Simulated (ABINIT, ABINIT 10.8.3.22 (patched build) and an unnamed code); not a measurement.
# SiC (F-43m): one GW calculation in two programs

Wanted: a cross-check of GW on SiC (F-43m) between programs and kinds of potentials.

Main program and level: ABINIT 10.8.3.22 (patched build) and the unnamed code; PBE and many-body steps on it, plane waves.

## Step 1: Starting point

It takes space group F-43m (No. 216, cubic). Conventional cell: a = 4.358 Å, b = 4.358 Å, c = 4.358 Å, α = 90.00°, β = 90.00°, γ = 90.00°. Si has 4 C at 1.89 Å nearest. Nearest to C lie 4 Si at 1.89 Å. Farther neighbours are not listed.

The cell and positions come from the Crystallography Open Database and are kept as given unless a step says otherwise.

## Step 2: Empty states on the mesh, 6×6×6 mesh, 71 bands

This step: ABINIT 10.8.3.22 (patched build); DFT, PBE, plane waves, norm-conserving pseudopotentials.

The sums over transitions need many empty states on a uniform mesh; this step solves for them.

The input, run.abi:

```
acell 3*1.0 Angstrom
rprim 
  -0.000000000000 2.179000000000 2.179000000000
  2.179000000000 -0.000000000000 2.179000000000
  2.179000000000 2.179000000000 -0.000000000000
ntypat 2
znucl 14 6
natom 2
typat 1 2
xred 
  0.000000000000 0.000000000000 0.000000000000
  0.250000000000 0.250000000000 0.250000000000
pp_dirpath "pseudos"
pseudos "Si.upf, C.upf"
ecut 37
ngkpt 6 6 6
nshiftk 1
shiftk 0 0 0
kptopt 1
chksymbreak 0
iscf -2
irdden 1
istwfk *1
nband 71
nbdbuf 6
tolwfr 1e-09
nstep 60
prtvol 0
indata_prefix "in"
outdata_prefix "out"
tmpdata_prefix "tmp"
```

Command:

```console
$ abinit run.abi > log
```

Numbers of over 12 decimals in the logs are rounded to 6 here.

The program printed:

```text
.Version 10.8.3.22 of ABINIT. v10.8.2 released Aug 2026.

 Symmetries : space group F-4 3 m (#216); Bravais cF (face-center cubic)
[... echo of the input left out ...]
== DATASET  1 ==================================================================
-   mpi_nproc: 1, omp_nthreads: -1 (-1 if OMP is not activated)

--- !DatasetInfo
iteration_state: {dtset: 1, }
dimensions: {natom: 2, nkpt: 16, mband: 71, nsppol: 1, nspinor: 1, nspden: 1, mpw: 1524, }
cutoff_energies: {ecut:  37.0, pawecutdg:  -1.0, }
[...]
2.94747    2.94747    3.14715    3.14715    3.14715    3.21951    3.28276    3.28276
   3.28276    3.33728    3.84607    4.08315    4.08315    4.08315    4.09190    4.09190
   4.34115    4.34115    4.34115    4.48353    4.62462    4.62641    4.69445
 prteigrs : prtvol=0 or 1, do not print more k-points.

== END DATASET(S) ==============================================================
================================================================================

 -outvars: echo values of variables after computation  --------
            nband          71
             nkpt          16
          spgroup         216
 [... the other variables as echoed above ...]

 Calculation completed.
```

Elapsed: 24 s, on 1 MPI rank of Arm Neoverse V2, shared host; peak memory 0.08 GiB.

This step gave:

```
gap                                                           : 1.361 eV
k of the valence top                                          : 0, 0, 0
k of the conduction bottom                                    : 0.5, 0.5, 0
least direct gap                                              : 4.553 eV
k points computed                                             : 16
lowest point of the top converged band, above the valence top : 102.0770 eV
```

On this mesh the gap is 1.361 eV.

The density comes from a self-consistent run that is not shown.

## Step 3: Screening, 6×6×6 mesh, 29 bands, screening to 141.5 eV

The RPA dielectric matrix is built and inverted for each q.

This step: RPA screening on PBE, plane waves, norm-conserving pseudopotentials.

Changes to run.abi since step 2:

```diff
@@ -20,10 +20,11 @@
 chksymbreak 0
-iscf -2
-irdden 1
 istwfk *1
-nband 71
-nbdbuf 6
-tolwfr 1e-09
-nstep 60
-prtvol 0
+occopt 1
+irdwfk 1
+optdriver 3
+nband 29
+ecuteps 5.2
+inclvkb 2
+awtr 1
+symchi 1
 indata_prefix "in"
```

Command:

```console
$ abinit run.abi > log
```

The program printed:

```text
.Version 10.8.3.22 of ABINIT. v10.8.2 released Aug 2026.

 Symmetries : space group F-4 3 m (#216); Bravais cF (face-center cubic)
[... echo of the input left out ...]
== DATASET  1 ==================================================================
-   mpi_nproc: 1, omp_nthreads: -1 (-1 if OMP is not activated)

--- !DatasetInfo
iteration_state: {dtset: 1, }
dimensions: {natom: 2, nkpt: 16, mband: 29, nsppol: 1, nspinor: 1, nspden: 1, mpw: 1524, }
cutoff_energies: {ecut:  37.0, pawecutdg:  -1.0, }
electrons: {nelect:   8.00000000E+00, charge:   0.00000000E+00, occopt:   1.00000000E+00, tsmear:   1.00000000E-02, }

 SCREENING: Calculation of the susceptibility and dielectric matrices

 Based on a program developped by R.W. Godby, V. Olevano, G. Onida, and L. Reining.
 Incorporated in ABINIT by V. Olevano, G.-M. Rignanese, and M. Torrent.
.Using double precision arithmetic ; gwpc =  8

[... cell and pseudopotentials left out ...]
--------------------------------------------------------------------------------

 ==== K-mesh for the wavefunctions ====
 Number of points in the irreducible wedge :    16
[... list of points left out ...]
 Together with 24 symmetry operations and time-reversal symmetry
 yields   216 points in the full Brillouin Zone.

 ==== Q-mesh for the screening function ====
 Number of points in the irreducible wedge :    16
[... list of points left out ...]
 Together with 24 symmetry operations and time-reversal symmetry
 yields   216 points in the full Brillouin Zone.

 setmesh: FFT mesh size selected  =    24x   24x   24
          total number of points  =        13824

 vcoul_init : cutoff-mode = AUXILIARY_FUNCTION
 q-points for optical limit:   1
     1)      0.000010    0.000020    0.000030

- screening: taking advantage of time-reversal symmetry
- Maximum band index for partially occupied states nbvw = 4
- Remaining bands to be divided among processors   nbcw = 25
- Number of bands treated by each node ~25

 Number of electrons calculated from density =    8.0000; Expected =    8.0000
 average of density, n =  0.057292
 r_s =    1.6092
 omega_plasma =   23.0888 [eV]

 calculating chi0 at frequencies [eV] :
  1    0.000000E+00    0.000000E+00
  2    0.000000E+00    2.308880E+01

--------------------------------------------------------------------------------
  q-point number  1        q = ( 0.000000, 0.000000, 0.000000) [r.l.u.]
--------------------------------------------------------------------------------
[... chi0 elements left out ...]
 For q-point:  0.000010 0.000020 0.000030
  dielectric constant =   7.0859
  dielectric constant without local fields =   7.7401

  Average fulfillment of the sum rule on Im[epsilon] for q-point    1 :     60.59  [%]
[... wings left out ...]
  q-point number  2        q = ( 0.166667, 0.000000, 0.000000) [r.l.u.]
--------------------------------------------------------------------------------
[... chi0 elements left out ...]
  Average fulfillment of the sum rule on Im[epsilon] for q-point    2 :     86.33  [%]

 [... 14 further q-points ...]
```

Wall time 20 s (1 MPI rank); peak memory 0.18 GiB.

Numbers from this step:

```
ε∞ with local fields, on this mesh, along the program's q direction : 7.086
the same without local fields                                       : 7.740
plasma frequency                                                    : 23.09 eV
plane waves in the screening matrix                                 : 65
```

Local fields lower ε∞ by 8 %.

## Step 4: ABINIT, norm-conserving, Godby-Needs plasmon pole

The self-energy is evaluated for the states that the input lists, and the levels follow from it, in one-shot runs by the linearised quasiparticle equation.

This step: G0W0 on PBE, plane waves, norm-conserving pseudopotentials.

Changes to run.abi since step 3:

```diff
@@ -23,8 +23,17 @@
 irdwfk 1
-optdriver 3
+optdriver 4
 nband 29
+gwcalctyp 0
+ecutsigx 37
+symsigma 1
+nkptgw 2
+kptgw 
+  0.0000000000 0.0000000000 0.0000000000
+  0.5000000000 0.5000000000 0.0000000000
+bdgw 
+  2 8
+  3 6
 ecuteps 5.2
-inclvkb 2
-awtr 1
-symchi 1
+irdscr 1
+ppmodel 1
 indata_prefix "in"
```

Command:

```console
$ abinit run.abi > log
```

The program printed:

```text
.Version 10.8.3.22 of ABINIT. v10.8.2 released Aug 2026.

 Symmetries : space group F-4 3 m (#216); Bravais cF (face-center cubic)
[... echo of the input left out ...]
== DATASET  1 ==================================================================
-   mpi_nproc: 1, omp_nthreads: -1 (-1 if OMP is not activated)

--- !DatasetInfo
iteration_state: {dtset: 1, }
dimensions: {natom: 2, nkpt: 16, mband: 29, nsppol: 1, nspinor: 1, nspden: 1, mpw: 1524, }
cutoff_energies: {ecut:  37.0, pawecutdg:  -1.0, }
electrons: {nelect:   8.00000000E+00, charge:   0.00000000E+00, occopt:   1.00000000E+00, tsmear:   1.00000000E-02, }

 SIGMA: Calculation of the GW corrections

 Based on a program developped by R.W. Godby, V. Olevano, G. Onida, and L. Reining.
 Incorporated in ABINIT by V. Olevano, G.-M. Rignanese, and M. Torrent.
.Using double precision arithmetic ; gwpc =  8

[... cell and pseudopotentials left out ...]
--------------------------------------------------------------------------------

 ==== K-mesh for the wavefunctions ====
 Number of points in the irreducible wedge :    16
[... list of points left out ...]
 Together with 24 symmetry operations and time-reversal symmetry
 yields   216 points in the full Brillouin Zone.

 ==== Q-mesh for screening function ====
 Number of points in the irreducible wedge :    16
[... list of points left out ...]
 Together with 24 symmetry operations and time-reversal symmetry
 yields   216 points in the full Brillouin Zone.

 vcoul_init : cutoff-mode = AUXILIARY_FUNCTION
 q-points for optical limit:   1
     1)      0.000010    0.000020    0.000030
 setmesh: FFT mesh size selected  =    32x   32x   32
          total number of points  =        32768

 Number of electrons calculated from density =    8.0000; Expected =    8.0000
 average of density, n =  0.057292
 r_s =    1.6092
 omega_plasma =   23.0888 [eV]

 === KS Band Gaps ===
  >>>> For spin  1
   Minimum direct gap =   4.5530 [eV], located at k-point      :   0.5000  0.5000  0.0000
   Fundamental gap    =   1.3613 [eV], Top of valence bands at :   0.0000  0.0000  0.0000
                                       Bottom of conduction at :   0.5000  0.5000  0.0000
 SIGMA fundamental parameters:
 PLASMON POLE MODEL  1
 number of plane-waves for SigmaX                 1459
 number of plane-waves for SigmaC and W             65
 number of plane-waves for wavefunctions          1459
 number of bands                                    29
 number of independent spin polarizations            1
 number of spinorial components                      1
 number of k-points in IBZ                          16
 number of q-points in IBZ                          16
 number of symmetry operations                      24
 number of k-points in BZ                          216
 number of q-points in BZ                          216
 number of frequencies for dSigma/dE                 9
 frequency step for dSigma/dE [eV]                0.25
 number of omega for Sigma on real axis              0
 max omega for Sigma on real axis  [eV]           0.00
 zcut for avoiding poles [eV]                     0.10

 EPSILON^-1 parameters (SCR file):
 dimension of the eps^-1 matrix on file             65
 dimension of the eps^-1 matrix used                65
 number of plane-waves for wavefunctions          1459
 number of bands                                    29
 number of q-points in IBZ                          16
 number of frequencies                               2
 number of real frequencies                          1
 number of imag frequencies                          1

 matrix elements of self-energy operator (all in [eV])

 Perturbative Calculation

--- !SelfEnergy_ee
iteration_state: {dtset: 1, }
kpoint     : [   0.000,    0.000,    0.000, ]
spin       : 1
KS_gap     :    6.223
QP_gap     :    7.114
Delta_QP_KS:    0.891
data: !SigmaeeData |
     Band     E0 <VxcDFT>   SigX SigC(E0)      Z dSigC/dE  Sig(E)    E-E0       E
        2   6.835 -14.930 -17.579   2.518   0.797  -0.255 -15.035  -0.105   6.730
        3   6.835 -14.930 -17.579   2.518   0.797  -0.255 -15.035  -0.105   6.730
        4   6.835 -14.930 -17.579   2.518   0.797  -0.255 -15.035  -0.105   6.730
        5  13.058 -13.213  -7.543  -4.680   0.794  -0.259 -12.427   0.786  13.844
        6  14.146 -11.327  -5.827  -4.659   0.806  -0.241 -10.649   0.678  14.824
        7  14.146 -11.327  -5.827  -4.659   0.806  -0.241 -10.649   0.678  14.824
        8  14.146 -11.327  -5.827  -4.659   0.806  -0.241 -10.649   0.678  14.824

--- !SelfEnergy_ee
iteration_state: {dtset: 1, }
kpoint     : [   0.500,    0.500,    0.000, ]
spin       : 1
KS_gap     :    4.553
QP_gap     :    5.500
Delta_QP_KS:    0.947
data: !SigmaeeData |
     Band     E0 <VxcDFT>   SigX SigC(E0)      Z dSigC/dE  Sig(E)    E-E0       E
        3   3.643 -13.567 -17.441   3.223   0.786  -0.272 -14.079  -0.511   3.132
        4   3.643 -13.567 -17.441   3.223   0.786  -0.272 -14.079  -0.511   3.132
        5   8.196 -10.505  -6.372  -3.603   0.822  -0.216 -10.069   0.436   8.632
        6  11.168 -10.770  -5.961  -4.031   0.825  -0.212 -10.129   0.641  11.810

== END DATASET(S) ==============================================================
================================================================================

 -outvars: echo values of variables after computation  --------
           etotal      0.0000000000E+00
            nband          29
             nkpt          16
          spgroup         216
 [... the other variables as echoed above ...]

 Calculation completed.
```

It took 3.6 s on 1 MPI rank; peak memory 0.18 GiB.

This step gave:

* G0W0 gap on the points computed: 1.902 eV
* starting gap on the mesh: 1.361 eV
* k of the valence top: 0, 0, 0
* k of the conduction bottom: 0.5, 0.5, 0
* Z at the valence top: 0.797
* Z at the conduction bottom: 0.822
* least direct G0W0 gap on the computed points: 5.5 eV

The gap on the mesh goes from 1.36 eV to 1.90 eV, a correction of +0.54 eV.

## Step 5: Screening, 6×6×6 mesh, 29 bands, screening to 141.5 eV

This step: RPA screening on PBE, plane waves, norm-conserving pseudopotentials.

Changes to run.abi since step 4:

```diff
@@ -23,17 +23,14 @@
 irdwfk 1
-optdriver 4
+optdriver 3
 nband 29
-gwcalctyp 0
-ecutsigx 37
-symsigma 1
-nkptgw 2
-kptgw 
-  0.0000000000 0.0000000000 0.0000000000
-  0.5000000000 0.5000000000 0.0000000000
-bdgw 
-  2 8
-  3 6
 ecuteps 5.2
-irdscr 1
-ppmodel 1
+inclvkb 2
+awtr 1
+symchi 1
+gwcalctyp 2
+nfreqre 16
+freqremax 40 eV
+nfreqim 8
+spmeth 1
+nomegasf 120
 indata_prefix "in"
```

Command:

```console
$ abinit run.abi > log
```

The program printed:

```text
.Version 10.8.3.22 of ABINIT. v10.8.2 released Aug 2026.

 Symmetries : space group F-4 3 m (#216); Bravais cF (face-center cubic)
[... echo of the input left out ...]
== DATASET  1 ==================================================================
-   mpi_nproc: 1, omp_nthreads: -1 (-1 if OMP is not activated)

--- !DatasetInfo
iteration_state: {dtset: 1, }
dimensions: {natom: 2, nkpt: 16, mband: 29, nsppol: 1, nspinor: 1, nspden: 1, mpw: 1524, }
cutoff_energies: {ecut:  37.0, pawecutdg:  -1.0, }
electrons: {nelect:   8.00000000E+00, charge:   0.00000000E+00, occopt:   1.00000000E+00, tsmear:   1.00000000E-02, }

 SCREENING: Calculation of the susceptibility and dielectric matrices

 Based on a program developped by R.W. Godby, V. Olevano, G. Onida, and L. Reining.
 Incorporated in ABINIT by V. Olevano, G.-M. Rignanese, and M. Torrent.
.Using double precision arithmetic ; gwpc =  8

[... cell and pseudopotentials left out ...]
--------------------------------------------------------------------------------

 ==== K-mesh for the wavefunctions ====
 Number of points in the irreducible wedge :    16
[... list of points left out ...]
 Together with 24 symmetry operations and time-reversal symmetry
 yields   216 points in the full Brillouin Zone.

 ==== Q-mesh for the screening function ====
 Number of points in the irreducible wedge :    16
[... list of points left out ...]
 Together with 24 symmetry operations and time-reversal symmetry
 yields   216 points in the full Brillouin Zone.

 setmesh: FFT mesh size selected  =    24x   24x   24
          total number of points  =        13824

 vcoul_init : cutoff-mode = AUXILIARY_FUNCTION
 q-points for optical limit:   1
     1)      0.000010    0.000020    0.000030

- screening: taking advantage of time-reversal symmetry
- Maximum band index for partially occupied states nbvw = 4
- Remaining bands to be divided among processors   nbcw = 25
- Number of bands treated by each node ~25

 Number of electrons calculated from density =    8.0000; Expected =    8.0000
 average of density, n =  0.057292
 r_s =    1.6092
 omega_plasma =   23.0888 [eV]

 calculating chi0 at frequencies [eV] :
  1    0.000000E+00    0.000000E+00
  2    2.666667E+00    0.000000E+00
  3    5.333333E+00    0.000000E+00
[...]
23    0.000000E+00    5.880317E+01
 24    0.000000E+00    8.279550E+01

--------------------------------------------------------------------------------
  q-point number  1        q = ( 0.000000, 0.000000, 0.000000) [r.l.u.]
--------------------------------------------------------------------------------
[... chi0 elements left out ...]
  [... further frequencies ...]

 No. of calculated frequencies >  15, stop printing
 For q-point:  0.000010 0.000020 0.000030
  dielectric constant =   7.1020
  dielectric constant without local fields =   7.7586

  Average fulfillment of the sum rule on Im[epsilon] for q-point    1 :     60.59  [%]
[... wings left out ...]
  q-point number  2        q = ( 0.166667, 0.000000, 0.000000) [r.l.u.]
--------------------------------------------------------------------------------
[... chi0 elements left out ...]
  [... further frequencies ...]

 No. of calculated frequencies >  15, stop printing
  Average fulfillment of the sum rule on Im[epsilon] for q-point    2 :     86.33  [%]

 [... 14 further q-points ...]
```

The job ended after 24 s (1 MPI rank; peak memory 0.19 GiB).

This step gave:

```
ε∞ with local fields, on this mesh, along the program's q direction : 7.102
the same without local fields                                       : 7.759
plasma frequency                                                    : 23.09 eV
plane waves in the screening matrix                                 : 65
```

[end of part 1 of 2]

[Paths, hosts, dates, memory and timing lines, banners, echoed tables and standing remarks are left out of the program output.]

[Logs are printed without paths, hosts, clocks, repeated set-up lines and the standing remarks that a program may print on its own settings, such as how far it seeks lower states.]

[Runs of the session that timed out or met a known fault of the program may be left out.]

[Hosts, paths, dates, database ids (printed as entryN), source tags and the programs' standing remarks are cut or masked in the printed files.]

[G0W0 gaps are taken among the corrected bands and points alone; a level outside them can change the order at an edge.]

[Where the unnamed code stands beside ABINIT at settings called matched, ABINIT's density can come from a denser mesh and the files from another edition; pairs whose starting gaps differed by over 0.03 eV were left out, so agreement reads better than it is.]
